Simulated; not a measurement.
**GdB2Rh3: parallel and opposed starts**

Wanted: the moments of GdB2Rh3 and the energy of each order that was tried.

Calculated with an electronic-structure code; PBEsol with U = 6 eV on Gd f; plane-wave spin-polarised DFT, collinear, default PAW files, self-consistent single point.

Report form: the programs' logs are mostly left out.

## (1) The structure

The structure is hexagonal, space group P6/mmm (No. 191). The conventional cell has a = 5.403 Å, b = 5.403 Å, c = 3.112 Å, α = 90.00°, β = 90.00°, γ = 120.00°. Nearest to Gd lie 2 Gd at 3.11 Å and 12 Rh at 3.12 Å and 6 B at 3.12 Å. Nearest to B lie 6 Rh at 2.20 Å and 5 B at 3.11 to 3.12 Å and 3 Gd at 3.12 Å. Nearest to Rh lie 4 B at 2.20 Å and 6 Rh at 2.70 to 3.11 Å and 4 Gd at 3.12 Å. Farther neighbours are not listed.

Coordinates:

```cif
data_structure
_symmetry_space_group_name_H-M 'P 1'
_symmetry_Int_Tables_number 1
_cell_length_a 5.4030
_cell_length_b 5.4030
_cell_length_c 3.1120
_cell_angle_alpha 90.000
_cell_angle_beta 90.000
_cell_angle_gamma 120.000
_cell_volume 78.68
loop_
_atom_site_label
_atom_site_type_symbol
_atom_site_fract_x
_atom_site_fract_y
_atom_site_fract_z
_atom_site_occupancy
Gd1 Gd 0.00000 0.00000 0.00000 1
B2 B 0.33333 0.66667 0.00000 1
B3 B 0.66667 0.33333 0.00000 1
Rh4 Rh 0.50000 0.00000 0.50000 1
Rh5 Rh 0.50000 0.50000 0.50000 1
Rh6 Rh 0.00000 0.50000 0.50000 1
```

## (2) Order 1, typed as ferro +

The density is converged from the given moments; the state reached depends on that start.

All moments start parallel, the simplest order.

input.yaml

```yaml
crystal:
  lattice:
    - [5.403, 0.0, 0.0]
    - [-2.7015, 4.6791352566, 0.0]
    - [0.0, 0.0, 3.112]
  atoms:
    - { symbol: Gd, position: [0.0, 0.0, 0.0], spin: 7.0 }
    - { symbol: B, position: [0.3333333333, 0.6666666667, 0.0] }
    - { symbol: B, position: [0.6666666667, 0.3333333333, 0.0] }
    - { symbol: Rh, position: [0.5, 0.0, 0.5] }
    - { symbol: Rh, position: [0.5, 0.5, 0.5] }
    - { symbol: Rh, position: [0.0, 0.5, 0.5] }
magnetization:
  spin_polarized: true
kpoints:
  mp_grid: { grid: [8, 8, 12] }
hamiltonian:
  xc: pbesol
  hubbard:
    sites: [{ species: Gd, l: f, u_eff: 6.0 }]
    projectors: ortho-atomic
scf:
  occupations: { method: fermi_dirac, width: 0.1 }
  lower_state_search: "off"
checkpoint:
  write: ground.run
  compress: false
  write_wavefunctions: false
  write_every: 100000
```

The run is started by

```bash
$ dft run input.yaml --threads 4 --pin off --max-ram 15360MiB --backend cpu --events-out ev --progress --plain --runs-dir out
```

Elapsed: 12 s, on 4 threads of Arm Neoverse V2, shared host; peak memory 0.77 GiB; 46 s of CPU time.

Site moment by atom:

| atom | site moment (μB) |
| --- | --- |
| Gd1 | 7.13 |
| B2 | -0.01 |
| B3 | -0.01 |
| Rh4 | -0.03 |
| Rh5 | -0.03 |
| Rh6 | -0.03 |

The run ends ferromagnetic, with moments up to 7.13 μB.

## (3) Start 2: antiferro q=(0,0,1/2) +−

Wavevectors q are in fractions of the reciprocal vectors of the first cell as typed.

Opposed moments come next; the k mesh has the same density, so that energies compare.

This order needs a doubled cell of 12 atoms.

input.yaml, the sections that differ from step 2:

```yaml
crystal:
  lattice:
    - [5.403, 0.0, 0.0]
    - [-2.7015, 4.6791352566, 0.0]
    - [0.0, 0.0, 6.224]
  atoms:
    - { symbol: Gd, position: [0.0, 0.0, 0.0], spin: 7.0 }
    - { symbol: Gd, position: [0.0, 0.0, 0.5], spin: -7.0 }
    - { symbol: B, position: [0.3333333333, 0.6666666667, 0.0] }
    - { symbol: B, position: [0.3333333333, 0.6666666667, 0.5] }
    - { symbol: B, position: [0.6666666667, 0.3333333333, 0.0] }
    - { symbol: B, position: [0.6666666667, 0.3333333333, 0.5] }
    - { symbol: Rh, position: [0.5, 0.0, 0.25] }
    - { symbol: Rh, position: [0.5, 0.0, 0.75] }
    - { symbol: Rh, position: [0.5, 0.5, 0.25] }
    - { symbol: Rh, position: [0.5, 0.5, 0.75] }
    - { symbol: Rh, position: [0.0, 0.5, 0.25] }
    - { symbol: Rh, position: [0.0, 0.5, 0.75] }
kpoints:
  mp_grid: { grid: [8, 8, 6] }
# magnetization, hamiltonian, scf, checkpoint: as in step 2
```

The job ended after 31 s (4 threads; peak memory 1.4 GiB).

Site moment by atom:

| atom | site moment (μB) |
| --- | --- |
| Gd1 | 7.06 |
| Gd2 | -7.06 |
| B3 | 0.00 |
| B4 | 0.00 |
| B5 | 0.00 |
| B6 | 0.00 |
| Rh7 | 0.00 |
| Rh8 | 0.00 |
| Rh9 | 0.00 |
| Rh10 | 0.00 |
| Rh11 | 0.00 |
| Rh12 | 0.00 |

The run ends antiferromagnetic, with moments up to 7.06 μB, 3.64 meV an atom above the first run in free energy.

## (4) Start 3: antiferro q=(0,1/2,1/2) +−

The cell is doubled to 12 atoms to hold this order.

This run holds the same structure in another cell (b 5.403 → 10.806 Å, α 90.0 → 29.9°, β 90.0 → 115.7°).

input.yaml, the sections that differ from step 3:

```yaml
crystal:
  lattice:
    - [5.403, 0.0, 0.0]
    - [-5.403, 9.3582705132, 0.0]
    - [-2.7015, 4.6791352566, 3.112]
  atoms:
    - { symbol: Gd, position: [0.0, 0.0, 0.0], spin: 7.0 }
    - { symbol: Gd, position: [0.0, 0.5, 0.0], spin: -7.0 }
    - { symbol: B, position: [0.3333333333, 0.3333333334, 0.0] }
    - { symbol: B, position: [0.3333333333, 0.8333333333, 0.0] }
    - { symbol: B, position: [0.6666666667, 0.1666666666, 0.0] }
    - { symbol: B, position: [0.6666666667, 0.6666666666, 0.0] }
    - { symbol: Rh, position: [0.5, 0.75, 0.5] }
    - { symbol: Rh, position: [0.5, 0.25, 0.5] }
    - { symbol: Rh, position: [0.5, 0.0, 0.5] }
    - { symbol: Rh, position: [0.5, 0.5, 0.5] }
    - { symbol: Rh, position: [0.0, 0.0, 0.5] }
    - { symbol: Rh, position: [0.0, 0.5, 0.5] }
kpoints:
  mp_grid: { grid: [8, 8, 16] }
# magnetization, hamiltonian, scf, checkpoint: as in step 3
```

Wall time 2.6 min (4 threads); peak memory 4.5 GiB; 10 min of CPU time.

Site moment by atom:

| atom | site moment (μB) |
| --- | --- |
| Gd1 | 7.06 |
| Gd2 | -7.06 |
| B3 | 0.00 |
| B4 | 0.00 |
| B5 | 0.00 |
| B6 | 0.00 |
| Rh7 | 0.00 |
| Rh8 | 0.00 |
| Rh9 | 0.00 |
| Rh10 | 0.00 |
| Rh11 | 0.00 |
| Rh12 | 0.00 |

The run ends antiferromagnetic, with moments up to 7.06 μB, 4.00 meV an atom above the first run in free energy.

## (5) Order 4, typed as antiferro q=(0,1/2,0) +−

The cell is doubled to 12 atoms to hold this order.

This run holds the same structure in another cell (c 6.235 → 3.112 Å, α 29.9 → 90.0°, β 115.7 → 90.0°).

input.yaml, the sections that differ from step 4:

```yaml
crystal:
  lattice:
    - [5.403, 0.0, 0.0]
    - [-5.403, 9.3582705132, 0.0]
    - [0.0, 0.0, 3.112]
  atoms:
    - { symbol: Gd, position: [0.0, 0.0, 0.0], spin: 7.0 }
    - { symbol: Gd, position: [0.0, 0.5, 0.0], spin: -7.0 }
    - { symbol: B, position: [0.3333333333, 0.3333333334, 0.0] }
    - { symbol: B, position: [0.3333333333, 0.8333333333, 0.0] }
    - { symbol: B, position: [0.6666666667, 0.1666666666, 0.0] }
    - { symbol: B, position: [0.6666666667, 0.6666666666, 0.0] }
    - { symbol: Rh, position: [0.5, 0.0, 0.5] }
    - { symbol: Rh, position: [0.5, 0.5, 0.5] }
    - { symbol: Rh, position: [0.5, 0.25, 0.5] }
    - { symbol: Rh, position: [0.5, 0.75, 0.5] }
    - { symbol: Rh, position: [0.0, 0.25, 0.5] }
    - { symbol: Rh, position: [0.0, 0.75, 0.5] }
kpoints:
  mp_grid: { grid: [8, 4, 12] }
# magnetization, hamiltonian, scf, checkpoint: as in step 4
```

Elapsed: 75 s, on 4 threads; peak memory 2.5 GiB; 4.9 min of CPU time.

The run ends antiferromagnetic, with moments up to 7.11 μB, 1.04 meV an atom above the first run in free energy.

## (6) Ranking

Lowest of the starts tried; no proof of the ground state. Ranking, by row:

| typed order | final state | order kept | energy over the lowest (meV an atom) | energy (meV a magnetic atom) | largest moment (μB) | net moment (μB a cell) | atoms |
| --- | --- | --- | --- | --- | --- | --- | --- |
| ferro + | ferromagnetic | yes | 0 | 0 | 7.131 | 7.172 | 6 |
| antiferro q=(0,1/2,0) +- | antiferromagnetic | yes | 1.037 | 6.221 | 7.11 | 0 | 12 |
| antiferro q=(0,0,1/2) +- | antiferromagnetic | yes | 3.64 | 21.84 | 7.056 | 0 | 12 |
| antiferro q=(0,1/2,1/2) +- | antiferromagnetic | yes | 4 | 24 | 7.057 | 0 | 12 |

## (7) Do the couplings give these energies?

Couplings from a run on the lowest state (constrained moments), the nearest shells, then any above a tenth of the largest J:

| pair | distance (Å) | mean J (meV) | range within the shell (meV) |
| --- | --- | --- | --- |
| Gd–Gd | 3.11 | 3.81 | 0 |
| Gd–Gd | 5.40 | 0.290 | 0 |
| Gd–Gd | 6.22 | 0.946 | 0 |
| Gd–Gd | 6.24 | 0.199 | 0 |
| Gd–Gd | 8.24 | 0.00484 | 0 |
| Gd–Gd | 9.34 | 0.291 | 0 |
| Gd–Gd | 9.36 | 0.0238 | 0 |
| Gd–Gd | 9.86 | 0.0118 | 0 |

With E = −Σ J e·e over ordered pairs, summed pair by pair out to 10.81 Å, the orders cost (meV a magnetic atom):

| typed order | self-consistent | from the couplings |
| --- | --- | --- |
| ferro + | 0.0 | 0.0 |
| antiferro q=(0,1/2,0) +- | 6.2 | 6.1 |
| antiferro q=(0,0,1/2) +- | 21.8 | 21.6 |
| antiferro q=(0,1/2,1/2) +- | 24.0 | 20.7 |

## (8) Outcome

```yaml
lowest_state_found: ferromagnetic (typed ferro +)
largest_site_moment_in_that_state: 7.13 μB
net_moment_a_cell_in_that_state: 7.17 μB
next_state: antiferromagnetic, 6.22 meV a magnetic atom higher
```

**Reading.** Of the runs that finished, the ferromagnetic state from the start «ferro +» lies lowest, with moments up to 7.13 μB, 6.2 meV a magnetic atom below the next, an antiferromagnetic state. The moments on Gd change by no more than 2 % between the orders, so they keep their size. The couplings rank the orders otherwise than the self-consistent runs; why was not tested.

What this leaves open: The k meshes of the cells are not all equivalent, which blurs small differences. Only free energies at a smearing of 0.1 eV are compared; with states at the Fermi level the differences shift at zero width. Only 4 distinct collinear end states were compared; further patterns, canted and longer-period orders are not in the ranking. The cell is a database entry; whether it is the phase that this substance takes at low temperature was not checked, so the results belong to this structure alone. The program's own search for lower states was off in the run that this rests on. The 4f shell is half filled, so it carries no orbital moment to first order.

[Logs and program files are shortened in this print: banners, set-up blocks, solver, clock and traceback lines can be left out without a mark of their own.]

[Logs are printed without paths, hosts, clocks, repeated set-up lines and the standing remarks that a program may print on its own settings, such as how far it seeks lower states.]

[Hosts, paths, dates, database ids (printed as entryN), source tags and the programs' standing remarks are cut or masked in the printed files.]

[Where a cell is said to come from a database of computed structures, the database is the Materials Project.]
